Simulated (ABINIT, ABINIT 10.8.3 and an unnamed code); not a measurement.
**AlPO4 (I-4): one GW calculation in two programs**

At matched settings, how closely do two programs agree for AlPO4 (I-4)?

Program: ABINIT 10.8.3 and the unnamed code. Level of theory: LDA and many-body steps on it, plane waves. Results are calculated unless marked as measured.

## Step 1: Set-up

It takes space group I-4 (No. 82, tetragonal). Conventional cell: a = 5.021 Å, b = 5.021 Å, c = 7.378 Å, α = 90.00°, β = 90.00°, γ = 90.00°. Al has 4 O at 1.73 Å nearest. Nearest to P lie 4 O at 1.52 Å. O has 1 P at 1.52 Å and 1 Al at 1.73 Å nearest. Farther neighbours and most contacts between anions are not listed.

The cell and positions are those that the Materials Project relaxed with its own functionals (PBE, PBE+U or r2SCAN), kept fixed.

## Step 2: Empty states on the mesh, 4×4×4 mesh, 321 bands

This step: ABINIT 10.8.3; DFT, LDA, plane waves, norm-conserving pseudopotentials.

The sums over transitions need many empty states on a uniform mesh; this step solves for them.

run.abi

```
acell 3*1.0 Angstrom
rprim 
  -2.510356154100 2.510356154100 3.689080783300
  2.510356154100 -2.510356154100 3.689080783300
  2.510356154100 2.510356154100 -3.689080783300
ntypat 3
znucl 13 15 8
natom 6
typat 1 2 3 3 3 3
xred 
  0.000000000000 0.000000000000 0.000000000000
  0.750000000000 0.250000000000 0.500000000000
  0.961978630000 0.598111740000 0.824924340000
  0.862945710000 0.038021370000 0.636133110000
  0.773187400000 0.137054290000 0.175075660000
  0.401888260000 0.226812600000 0.363866890000
pp_dirpath "pseudos"
pseudos "Al.upf, P.upf, O.upf"
ecut 36
ngkpt 4 4 4
nshiftk 1
shiftk 0 0 0
kptopt 1
chksymbreak 0
iscf -2
irdden 1
istwfk *1
nband 321
nbdbuf 28
tolwfr 1e-09
nstep 60
prtvol 0
indata_prefix "in"
outdata_prefix "out"
tmpdata_prefix "tmp"
```

Started as:

```
$ OMP_NUM_THREADS=1 mpirun -n 8 abinit run.abi > log
```

Numbers of over 12 decimals in the logs are rounded to 6 here.

The log of the run:

```text
.Version 10.8.3 of ABINIT. v10.8.2 released Aug 2026.

 Symmetries : space group I-4 (# 82); Bravais tI (body-center tetrag.)
[... echo of the input left out ...]
== DATASET  1 ==================================================================
-   mpi_nproc: 8, omp_nthreads: 1 (-1 if OMP is not activated)

--- !DatasetInfo
iteration_state: {dtset: 1, }
dimensions: {natom: 6, nkpt: 14, mband: 321, nsppol: 1, nspinor: 1, nspden: 1, mpw: 6498, }
cutoff_energies: {ecut:  36.0, pawecutdg:  -1.0, }
[...]
4.28062    4.28062    4.28872    4.32712    4.34229    4.34926    4.34927    4.38575
   4.38576    4.39375    4.40399    4.40403    4.42856    4.44027    4.45769    4.45866
   4.45945
 prteigrs : prtvol=0 or 1, do not print more k-points.

== END DATASET(S) ==============================================================
================================================================================

 -outvars: echo values of variables after computation  --------
            nband         321
             nkpt          14
          spgroup          82
 [... the other variables as echoed above ...]

 Calculation completed.
```

Wall time 2.6 min (8 MPI ranks of AMD EPYC 9R45, shared host); peak memory 1.3 GiB.

This step gave:

| Property | Result |
| --- | --- |
| gap | 5.674 eV |
| k of the valence top | 0, 0, 0 |
| k of the conduction bottom | 0, 0, 0 |
| least direct gap | 5.674 eV |
| k points computed | 14 |
| lowest point of the top converged band, above the valence top | 114.6563 eV |

On this mesh the gap is 5.674 eV.

The density comes from a self-consistent run that is not shown.

## Step 3: Screening, 4×4×4 mesh, 129 bands, screening to 141.5 eV

The RPA dielectric matrix is built and inverted for each q.

This step: RPA screening on LDA, plane waves, norm-conserving pseudopotentials.

run.abi: that of step 2 with these lines changed.

```diff
@@ -24,10 +24,11 @@
 chksymbreak 0
-iscf -2
-irdden 1
 istwfk *1
-nband 321
-nbdbuf 28
-tolwfr 1e-09
-nstep 60
-prtvol 0
+occopt 1
+irdwfk 1
+optdriver 3
+nband 129
+ecuteps 5.2
+inclvkb 2
+awtr 1
+symchi 1
 indata_prefix "in"
```

The log of the run:

```text
.Version 10.8.3 of ABINIT. v10.8.2 released Aug 2026.

 Symmetries : space group I-4 (# 82); Bravais tI (body-center tetrag.)
[... echo of the input left out ...]
== DATASET  1 ==================================================================
-   mpi_nproc: 8, omp_nthreads: 1 (-1 if OMP is not activated)

--- !DatasetInfo
iteration_state: {dtset: 1, }
dimensions: {natom: 6, nkpt: 14, mband: 129, nsppol: 1, nspinor: 1, nspden: 1, mpw: 6498, }
cutoff_energies: {ecut:  36.0, pawecutdg:  -1.0, }
electrons: {nelect:   3.20000000E+01, charge:   0.00000000E+00, occopt:   1.00000000E+00, tsmear:   1.00000000E-02, }

 SCREENING: Calculation of the susceptibility and dielectric matrices

 Based on a program developped by R.W. Godby, V. Olevano, G. Onida, and L. Reining.
 Incorporated in ABINIT by V. Olevano, G.-M. Rignanese, and M. Torrent.
.Using double precision arithmetic ; gwpc =  8

[... cell and pseudopotentials left out ...]
--------------------------------------------------------------------------------

 ==== K-mesh for the wavefunctions ====
 Number of points in the irreducible wedge :    14
[... list of points left out ...]
 Together with  4 symmetry operations and time-reversal symmetry
 yields    64 points in the full Brillouin Zone.

 ==== Q-mesh for the screening function ====
 Number of points in the irreducible wedge :    14
[... list of points left out ...]
 Together with  4 symmetry operations and time-reversal symmetry
 yields    64 points in the full Brillouin Zone.

 setmesh: FFT mesh size selected  =    45x   45x   45
          total number of points  =        91125

 vcoul_init : cutoff-mode = AUXILIARY_FUNCTION
 q-points for optical limit:   1
     1)      0.000010    0.000020    0.000030

- screening: taking advantage of time-reversal symmetry
- Maximum band index for partially occupied states nbvw = 16
- Remaining bands to be divided among processors   nbcw = 113
- Number of bands treated by each node ~14

 Number of electrons calculated from density =   32.0000; Expected =   32.0000
 average of density, n =  0.050992
 r_s =    1.6729
 omega_plasma =   21.7825 [eV]

 calculating chi0 at frequencies [eV] :
  1    0.000000E+00    0.000000E+00
  2    0.000000E+00    2.178251E+01

--------------------------------------------------------------------------------
  q-point number  1        q = ( 0.000000, 0.000000, 0.000000) [r.l.u.]
--------------------------------------------------------------------------------
[... chi0 elements left out ...]
 For q-point:  0.000010 0.000020 0.000030
  dielectric constant =   2.0704
  dielectric constant without local fields =   2.2934

  Average fulfillment of the sum rule on Im[epsilon] for q-point    1 :     60.18  [%]
[... wings left out ...]
  q-point number  2        q = ( 0.250000, 0.000000, 0.000000) [r.l.u.]
--------------------------------------------------------------------------------
[... chi0 elements left out ...]
  Average fulfillment of the sum rule on Im[epsilon] for q-point    2 :     71.02  [%]

 [... 12 further q-points ...]
```

The job ended after 94 s (8 MPI ranks; peak memory 6 GiB; 13 min of CPU time).

This step gave:

| Item | Value |
| --- | --- |
| ε∞ with local fields, on this mesh, along the program's q direction | 2.070 |
| the same without local fields | 2.293 |
| plasma frequency | 21.78 eV |
| plane waves in the screening matrix | 347 |

Local fields lower ε∞ by 10 %.

## Step 4: ABINIT, norm-conserving, Godby-Needs plasmon pole

The self-energy is evaluated for the states that the input lists, and the levels follow from it, in one-shot runs by the linearised quasiparticle equation.

This step: G0W0 on LDA, plane waves, norm-conserving pseudopotentials.

run.abi: that of step 3 with these lines changed.

```diff
@@ -27,8 +27,15 @@
 irdwfk 1
-optdriver 3
+optdriver 4
 nband 129
+gwcalctyp 0
+ecutsigx 36
+symsigma 1
+nkptgw 1
+kptgw 
+  0.0000000000 0.0000000000 0.0000000000
+bdgw 
+  15 18
 ecuteps 5.2
-inclvkb 2
-awtr 1
-symchi 1
+irdscr 1
+ppmodel 1
 indata_prefix "in"
```

The log of the run:

```text
.Version 10.8.3 of ABINIT. v10.8.2 released Aug 2026.

 Symmetries : space group I-4 (# 82); Bravais tI (body-center tetrag.)
[... echo of the input left out ...]
== DATASET  1 ==================================================================
-   mpi_nproc: 8, omp_nthreads: 1 (-1 if OMP is not activated)

--- !DatasetInfo
iteration_state: {dtset: 1, }
dimensions: {natom: 6, nkpt: 14, mband: 129, nsppol: 1, nspinor: 1, nspden: 1, mpw: 6498, }
cutoff_energies: {ecut:  36.0, pawecutdg:  -1.0, }
electrons: {nelect:   3.20000000E+01, charge:   0.00000000E+00, occopt:   1.00000000E+00, tsmear:   1.00000000E-02, }

 SIGMA: Calculation of the GW corrections

 Based on a program developped by R.W. Godby, V. Olevano, G. Onida, and L. Reining.
 Incorporated in ABINIT by V. Olevano, G.-M. Rignanese, and M. Torrent.
.Using double precision arithmetic ; gwpc =  8

[... cell and pseudopotentials left out ...]
--------------------------------------------------------------------------------

 ==== K-mesh for the wavefunctions ====
 Number of points in the irreducible wedge :    14
[... list of points left out ...]
 Together with  4 symmetry operations and time-reversal symmetry
 yields    64 points in the full Brillouin Zone.

 ==== Q-mesh for screening function ====
 Number of points in the irreducible wedge :    14
[... list of points left out ...]
 Together with  4 symmetry operations and time-reversal symmetry
 yields    64 points in the full Brillouin Zone.

 vcoul_init : cutoff-mode = AUXILIARY_FUNCTION
 q-points for optical limit:   1
     1)      0.000010    0.000020    0.000030
 setmesh: FFT mesh size selected  =    72x   72x   72
          total number of points  =       373248

 Number of electrons calculated from density =   32.0000; Expected =   32.0000
 average of density, n =  0.050992
 r_s =    1.6729
 omega_plasma =   21.7825 [eV]

 === KS Band Gaps ===
  >>>> For spin  1
   Minimum direct gap =   5.6741 [eV], located at k-point      :   0.0000  0.0000  0.0000
   Fundamental gap    =   5.6741 [eV], Top of valence bands at :   0.0000  0.0000  0.0000
                                       Bottom of conduction at :   0.0000  0.0000  0.0000
 SIGMA fundamental parameters:
 PLASMON POLE MODEL  1
 number of plane-waves for SigmaX                 6447
 number of plane-waves for SigmaC and W            347
 number of plane-waves for wavefunctions          6447
 number of bands                                   129
 number of independent spin polarizations            1
 number of spinorial components                      1
 number of k-points in IBZ                          14
 number of q-points in IBZ                          14
 number of symmetry operations                       4
 number of k-points in BZ                           64
 number of q-points in BZ                           64
 number of frequencies for dSigma/dE                 9
 frequency step for dSigma/dE [eV]                0.25
 number of omega for Sigma on real axis              0
 max omega for Sigma on real axis  [eV]           0.00
 zcut for avoiding poles [eV]                     0.10

 EPSILON^-1 parameters (SCR file):
 dimension of the eps^-1 matrix on file            347
 dimension of the eps^-1 matrix used               347
 number of plane-waves for wavefunctions          6447
 number of bands                                   129
 number of q-points in IBZ                          14
 number of frequencies                               2
 number of real frequencies                          1
 number of imag frequencies                          1

 matrix elements of self-energy operator (all in [eV])

 Perturbative Calculation

--- !SelfEnergy_ee
iteration_state: {dtset: 1, }
kpoint     : [   0.000,    0.000,    0.000, ]
spin       : 1
KS_gap     :    5.674
QP_gap     :    8.822
Delta_QP_KS:    3.148
data: !SigmaeeData |
     Band     E0 <VxcDFT>   SigX SigC(E0)      Z dSigC/dE  Sig(E)    E-E0       E
       15  -1.274 -19.565 -25.568   3.966   0.816  -0.225 -21.227  -1.662  -2.936
       16  -1.274 -19.565 -25.568   3.966   0.816  -0.225 -21.227  -1.662  -2.936
       17   4.400  -9.390  -5.053  -2.650   0.881  -0.135  -7.904   1.487   5.886
       18   7.372 -10.449  -4.984  -3.170   0.869  -0.151  -8.455   1.995   9.366

== END DATASET(S) ==============================================================
================================================================================

 -outvars: echo values of variables after computation  --------
           etotal      0.0000000000E+00
            nband         129
             nkpt          14
          spgroup          82
 [... the other variables as echoed above ...]

 Calculation completed.
```

Run time: 6.6 s. Hardware: 8 MPI ranks; peak memory 4.2 GiB.

Numbers from this step:

| Item | Value |
| --- | --- |
| G0W0 gap on the points computed | 8.822 eV |
| starting gap on the mesh | 5.674 eV |
| k of the valence top | 0, 0, 0 |
| k of the conduction bottom | 0, 0, 0 |
| Z at the valence top | 0.816 |
| Z at the conduction bottom | 0.881 |
| least direct G0W0 gap on the computed points | 8.822 eV |

The gap on the mesh goes from 5.67 eV to 8.82 eV, a correction of +3.15 eV.

## Step 5: Screening, 4×4×4 mesh, 129 bands, screening to 141.5 eV

This step: RPA screening on LDA, plane waves, norm-conserving pseudopotentials.

run.abi: that of step 4 with these lines changed.

```diff
@@ -27,15 +27,14 @@
 irdwfk 1
-optdriver 4
+optdriver 3
 nband 129
-gwcalctyp 0
-ecutsigx 36
-symsigma 1
-nkptgw 1
-kptgw 
-  0.0000000000 0.0000000000 0.0000000000
-bdgw 
-  15 18
 ecuteps 5.2
-irdscr 1
-ppmodel 1
+inclvkb 2
+awtr 1
+symchi 1
+gwcalctyp 2
+nfreqre 16
+freqremax 40 eV
+nfreqim 8
+spmeth 1
+nomegasf 120
 indata_prefix "in"
```

The log of the run:

```text
.Version 10.8.3 of ABINIT. v10.8.2 released Aug 2026.

 Symmetries : space group I-4 (# 82); Bravais tI (body-center tetrag.)
[... echo of the input left out ...]
== DATASET  1 ==================================================================
-   mpi_nproc: 8, omp_nthreads: 1 (-1 if OMP is not activated)

--- !DatasetInfo
iteration_state: {dtset: 1, }
dimensions: {natom: 6, nkpt: 14, mband: 129, nsppol: 1, nspinor: 1, nspden: 1, mpw: 6498, }
cutoff_energies: {ecut:  36.0, pawecutdg:  -1.0, }
electrons: {nelect:   3.20000000E+01, charge:   0.00000000E+00, occopt:   1.00000000E+00, tsmear:   1.00000000E-02, }

 SCREENING: Calculation of the susceptibility and dielectric matrices

 Based on a program developped by R.W. Godby, V. Olevano, G. Onida, and L. Reining.
 Incorporated in ABINIT by V. Olevano, G.-M. Rignanese, and M. Torrent.
.Using double precision arithmetic ; gwpc =  8

[... cell and pseudopotentials left out ...]
--------------------------------------------------------------------------------

 ==== K-mesh for the wavefunctions ====
 Number of points in the irreducible wedge :    14
[... list of points left out ...]
 Together with  4 symmetry operations and time-reversal symmetry
 yields    64 points in the full Brillouin Zone.

 ==== Q-mesh for the screening function ====
 Number of points in the irreducible wedge :    14
[... list of points left out ...]
 Together with  4 symmetry operations and time-reversal symmetry
 yields    64 points in the full Brillouin Zone.

 setmesh: FFT mesh size selected  =    45x   45x   45
          total number of points  =        91125

 vcoul_init : cutoff-mode = AUXILIARY_FUNCTION
 q-points for optical limit:   1
     1)      0.000010    0.000020    0.000030

- screening: taking advantage of time-reversal symmetry
- Maximum band index for partially occupied states nbvw = 16
- Remaining bands to be divided among processors   nbcw = 113
- Number of bands treated by each node ~14

 Number of electrons calculated from density =   32.0000; Expected =   32.0000
 average of density, n =  0.050992
 r_s =    1.6729
 omega_plasma =   21.7825 [eV]

 calculating chi0 at frequencies [eV] :
  1    0.000000E+00    0.000000E+00
  2    2.666667E+00    0.000000E+00
  3    5.333333E+00    0.000000E+00
[...]
23    0.000000E+00    5.547626E+01
 24    0.000000E+00    7.811117E+01

--------------------------------------------------------------------------------
  q-point number  1        q = ( 0.000000, 0.000000, 0.000000) [r.l.u.]
--------------------------------------------------------------------------------
[... chi0 elements left out ...]
  [... further frequencies ...]

 No. of calculated frequencies >  15, stop printing
 For q-point:  0.000010 0.000020 0.000030
  dielectric constant =   2.0714
  dielectric constant without local fields =   2.2946

  Average fulfillment of the sum rule on Im[epsilon] for q-point    1 :     60.18  [%]
[... wings left out ...]
  q-point number  2        q = ( 0.250000, 0.000000, 0.000000) [r.l.u.]
--------------------------------------------------------------------------------
[... chi0 elements left out ...]
  [... further frequencies ...]

 No. of calculated frequencies >  15, stop printing
  Average fulfillment of the sum rule on Im[epsilon] for q-point    2 :     71.02  [%]

 [... 12 further q-points ...]
```

It took 2.3 min on 8 MPI ranks; peak memory 6.9 GiB; 19 min of CPU time.

This step gave:

```yaml
eps_infinity_with_local_fields_on_this_mesh_along_the_program_s_q_direction: 2.071
the_same_without_local_fields: 2.295
plasma_frequency: 21.78 eV
plane_waves_in_the_screening_matrix: 347
```

[end of part 1 of 2]

[Paths, hosts, dates, memory and timing lines, banners, echoed tables and standing remarks are left out of the program output.]

[Logs are printed without paths, hosts, clocks, repeated set-up lines and the standing remarks that a program may print on its own settings, such as how far it seeks lower states.]

[Runs of the session that timed out or met a known fault of the program may be left out.]

[Hosts, paths, dates, database ids (printed as entryN), source tags and the programs' standing remarks are cut or masked in the printed files.]

[G0W0 gaps are taken among the corrected bands and points alone; a level outside them can change the order at an edge.]

[Where the unnamed code stands beside ABINIT at settings called matched, ABINIT's density can come from a denser mesh and the files from another edition; pairs whose starting gaps differed by over 0.03 eV were left out, so agreement reads better than it is.]
